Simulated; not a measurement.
# Quasiparticle gap of MoS2 (layers cut from the bulk crystal), part 3 of 3

How far does one-shot GW move the PBEsol gap of MoS2 (layers cut from the bulk crystal)?

PBEsol, then G0W0 on it, plane waves, PAW. Known limits of the many-body steps: not at the basis limit; coarse mesh for a sheet; no spin-orbit coupling.

So far. Step 3 (The PBEsol band structure): The gap is indirect, with the least direct gap 0.90 eV higher. Step 4 (One-shot GW): The gap on the mesh goes from 0.82 eV to 1.29 eV, a correction of +0.47 eV. Between the two edge states, bare exchange in place of the xc potential would open the gap by 4.79 eV, and correlation takes back 4.33 eV. The start differs from the 0.75 eV found before because this mesh misses an edge.

## (5) Spin-orbit coupling

The many-body steps leave out spin-orbit coupling, so its effect is taken from a two-component run, with twice the bands.

This step: DFT, PBEsol with spin-orbit coupling, plane waves, PAW.

The input, input.yaml:

```yaml
crystal:
  lattice:
    - [3.1158716118, 0.0, 0.0]
    - [-1.5579358059, 2.6984239707, 0.0]
    - [0.0, 0.0, 52.6]
  atoms:
    - { symbol: S, position: [0.75, 0.25, 0.3600360148] }
    - { symbol: Mo, position: [0.0833333333, 0.9166666667, 0.3897436905] }
    - { symbol: S, position: [0.75, 0.25, 0.4194346753] }
    - { symbol: S, position: [0.0833333333, 0.9166666667, 0.4703538471] }
    - { symbol: Mo, position: [0.4166666667, 0.5833333333, 0.4999636025] }
    - { symbol: S, position: [0.0833333333, 0.9166666667, 0.529649471] }
    - { symbol: S, position: [0.4166666667, 0.5833333333, 0.5805773126] }
    - { symbol: Mo, position: [0.75, 0.25, 0.6102250258] }
    - { symbol: S, position: [0.4166666667, 0.5833333333, 0.6399639852] }
  periodic: [true, true, false]
kpoints:
  mp_grid: { grid: [9, 9, 1] }
  band_path:
    path:
      - [0.0, 0.0, 0.0]
      - [0.5, 0.0, 0.0]
      - [0.3333333333, 0.3333333333, 0.0]
      - [0.1666666667, 0.1666666667, 0.0]
    npoints: 1
hamiltonian:
  xc: pbesol
scf:
  occupations: { method: fermi_dirac, width: 0.02 }
  n_extra_bands: 14
magnetization:
  noncollinear: true
  spin_orbit: true
output:
  eigenvalues: true
  forces: true
  stress: true
  write_density: true
  write_potential: true
  elf: true
  volumetric_format: npy
```

The run is started by

```bash
dft run input.yaml --threads 3 --pin off --max-ram 92160MiB --backend cuda --events-out ev --progress --plain --runs-dir out --devices 1 --max-vram 13GiB
```

Numbers of over 12 decimals in the logs are rounded to 6 here.

Log:

```text
[...]
GPUs: using 1 of 1 available (devices: 1).
[...]
non-collinear run that drives no moment, with spin-orbit: no starting moment large enough to seed its density (crystal.atoms[].spin), no starting occupations that ask for one, no magnetisation constraint and no magnetic field, so the semilocal B_xc is pinned to zero
[...]
GPU FFT provider: cuFFT
GPU libraries: cuBLAS 13.8.2, cuFFT 12.4.0, cuSOLVER 12.3.4
Crystal: 9 atoms, lattice volume = 442.258 Å³
Basis set: ecut = 420 eV, 8587 PW (Γ), exchange–correlation on 48×48×720 points (8 copies of the dense FFT grid, shifted against one another)
Bands: 92, of which v1, the nominal top of the filled ones, is band 78 counted from 1 (77 counted from 0)
Symmetry: 6 space group operations + 6 with time reversal
[...]
k-points: 12 of 81 (time reversal used)
Projection manifold: j_resolved (fully-relativistic pseudo-atomic orbitals)
[...]
GPU buffer pool allocated for 207360 grid points (all kernels)
[...]
SCF iter   1: F=—  HF=-20017.898260 eV  |F-HF|=—  |Δ(HF+E_count)|=         —  Δρ=5.10e-2  dr2=1.63e1  dr2_m=0.00e0 (ungated)  ethr=3.10e-3  |M|=0.00e0 ∫|m|=0.00e0 μB  |m|>n=0.0e0 m-floor=0.0e0 τ_xc=0.0e0  β_m=0.30  ⟨swp⟩=11.9  Hψ=8335  notcnv=0
[...]
spin=Noncollinear: Resta preconditioning applied to the charge; magnetization (m_x, m_y, m_z) channels mix plain (no charge-response kernel on spin).
[...]
site 5: m = (+0.0000, +0.0000, +0.0000) μB, |m| = 0.0000 μB  (R = 0.98 Å)
  site 6: m = (+0.0000, +0.0000, +0.0000) μB, |m| = 0.0000 μB  (R = 0.98 Å)
  site 7: m = (+0.0000, +0.0000, +0.0000) μB, |m| = 0.0000 μB  (R = 0.98 Å)
  site 8: m = (+0.0000, +0.0000, +0.0000) μB, |m| = 0.0000 μB  (R = 0.98 Å)
Free energy (F): -20013.838934 eV
[...]
Internal energy: -20013.838934 eV  (E = F + TS)
E sigma→0 (E₀):  -20013.838934 eV
Fermi energy:    -4.688096 eV
[...]
--- Forces (eV/Å), atoms counted from 1 ---
  atom   1  S      0.00000000     0.00000000    -0.07943318
  atom   2  Mo     0.00000000     0.00000000    -0.10197425
  atom   3  S      0.00000000     0.00000000    -0.03832596
  atom   4  S     -0.00000000     0.00000000     0.01082347
  atom   5  Mo    -0.00000000     0.00000000    -0.00069348
  atom   6  S      0.00000000     0.00000000    -0.01006199
  atom   7  S      0.00000000     0.00000000     0.03933052
  atom   8  Mo     0.00000000     0.00000000     0.10126608
  atom   9  S      0.00000000     0.00000000     0.07907623
  max |Σ_I F_I| component: 7.44e-6 eV/Å
--- 2D stress c σ (N/m, compression-positive) ---
        6.170334       0.000000       0.000000
        0.000000       6.170334       0.000000
        0.000000       0.000000       0.000000
  P = ½ c Tr σ = 6.1703 N/m
--- Band table (eV; the first three rows and the last of 12) ---
  k-point 0: bands = [... 74 lower, -5.4325, -5.4325, -5.0675, -5.0675, -3.2159, -3.2159, -3.1415, -3.1415, ... 10 higher]
  k-point 1: bands = [... 74 lower, -5.6963, -5.6929, -5.4957, -5.4923, -3.3663, -3.3513, -3.3031, -3.2981, ... 10 higher]
  k-point 2: bands = [... 74 lower, -6.5333, -6.5263, -6.3935, -6.3801, -3.9846, -3.9742, -3.6798, -3.6792, ... 10 higher]
  k-point 11: bands = [... 74 lower, -5.9952, -5.8875, -5.8798, -5.7444, -4.1691, -4.1673, -4.0795, -4.0782, ... 10 higher]
[key lines of the parts left out:]
SCF converged after 14 iterations
Magnetization: |M| = 0.0000 μB,  M = (+0.0000, +0.0000, +0.0000) μB
```

Elapsed: 19 s, on 1 × NVIDIA H100 80GB HBM3 (shared by 6 runs) with 3 threads of AMD EPYC 7R13 (Zen 3), shared host; peak memory 1.5 GiB; 23 s of CPU time.

Numbers from this step:

| Quantity | Value |
| --- | --- |
| gap | 0.7249 eV |
| valence top at | Γ |
| conduction bottom at | k = (0.167, 0.167, 0.000) |
| least direct gap | 1.575 eV |
| cell height | 52.60 Å |
| thickness between outer atoms | 14.72 Å |
| ionisation potential (top face) | 5.185 eV |
| electron affinity (top face) | 4.460 eV |

The gap stands −0.02 eV against PBEsol.

With spin-orbit coupling the PBEsol gap goes from 0.748 eV to 0.725 eV, a change of −0.023 eV, read at the same corners and edge points and on the mesh. Added to the G0W0 gap, 1.216 eV (1.289 eV on the mesh, less 0.073 eV for edges off it), it gives 1.193 eV.

## (6) What came out

| Quantity | Value |
| --- | --- |
| PBEsol gap | 0.75 eV, indirect |
| G0W0 gap on the mesh | 1.29 eV, from k = Γ to k = (0.111, 0.222, 0.000) |
| G0W0 gap over the zone (rigid shift) | 1.22 eV |
| with the spin-orbit change | 1.19 eV |
| GW settings | 9×9×1 mesh, 588 empty bands, screening to 70 eV |
| known limits | not at the basis limit; coarse mesh for a sheet |

**Reading.** The correction moves the gap on the mesh from 0.82 eV to 1.29 eV (+0.47 eV): the valence edge shifts by +0.19 eV and the conduction edge by +0.66 eV on the run's own scale; in a sheet such absolute shifts are far from their band limit. Z is 0.74 and 0.75 at the edges, as usual for well-defined quasiparticles. The GW step took 3.6 min, about 19 times the 12 s of the PBEsol step. The run is at finite bands, cutoff and mesh; with a second rung (274 bands and 38 eV gave 1.23 eV, 627 bands and 70 eV 1.29 eV), a line in one over the bands estimates the limit at 1.33 eV on this mesh. The mesh in the plane is coarse for a sheet; gap and any exciton binding can still move on denser ones.

[Paths, hosts, dates, memory and timing lines, banners, echoed tables and standing remarks are left out of the program output.]

[Logs are printed without paths, hosts, clocks, repeated set-up lines and the standing remarks that a program may print on its own settings, such as how far it seeks lower states.]

[Runs of the session that timed out or met a known fault of the program may be left out.]

[Cells called generated may have been cut or substituted from an entry of the Crystallography Open Database or the Materials Project.]

[Hosts, paths, dates, database ids (printed as entryN), source tags and the programs' standing remarks are cut or masked in the printed files.]
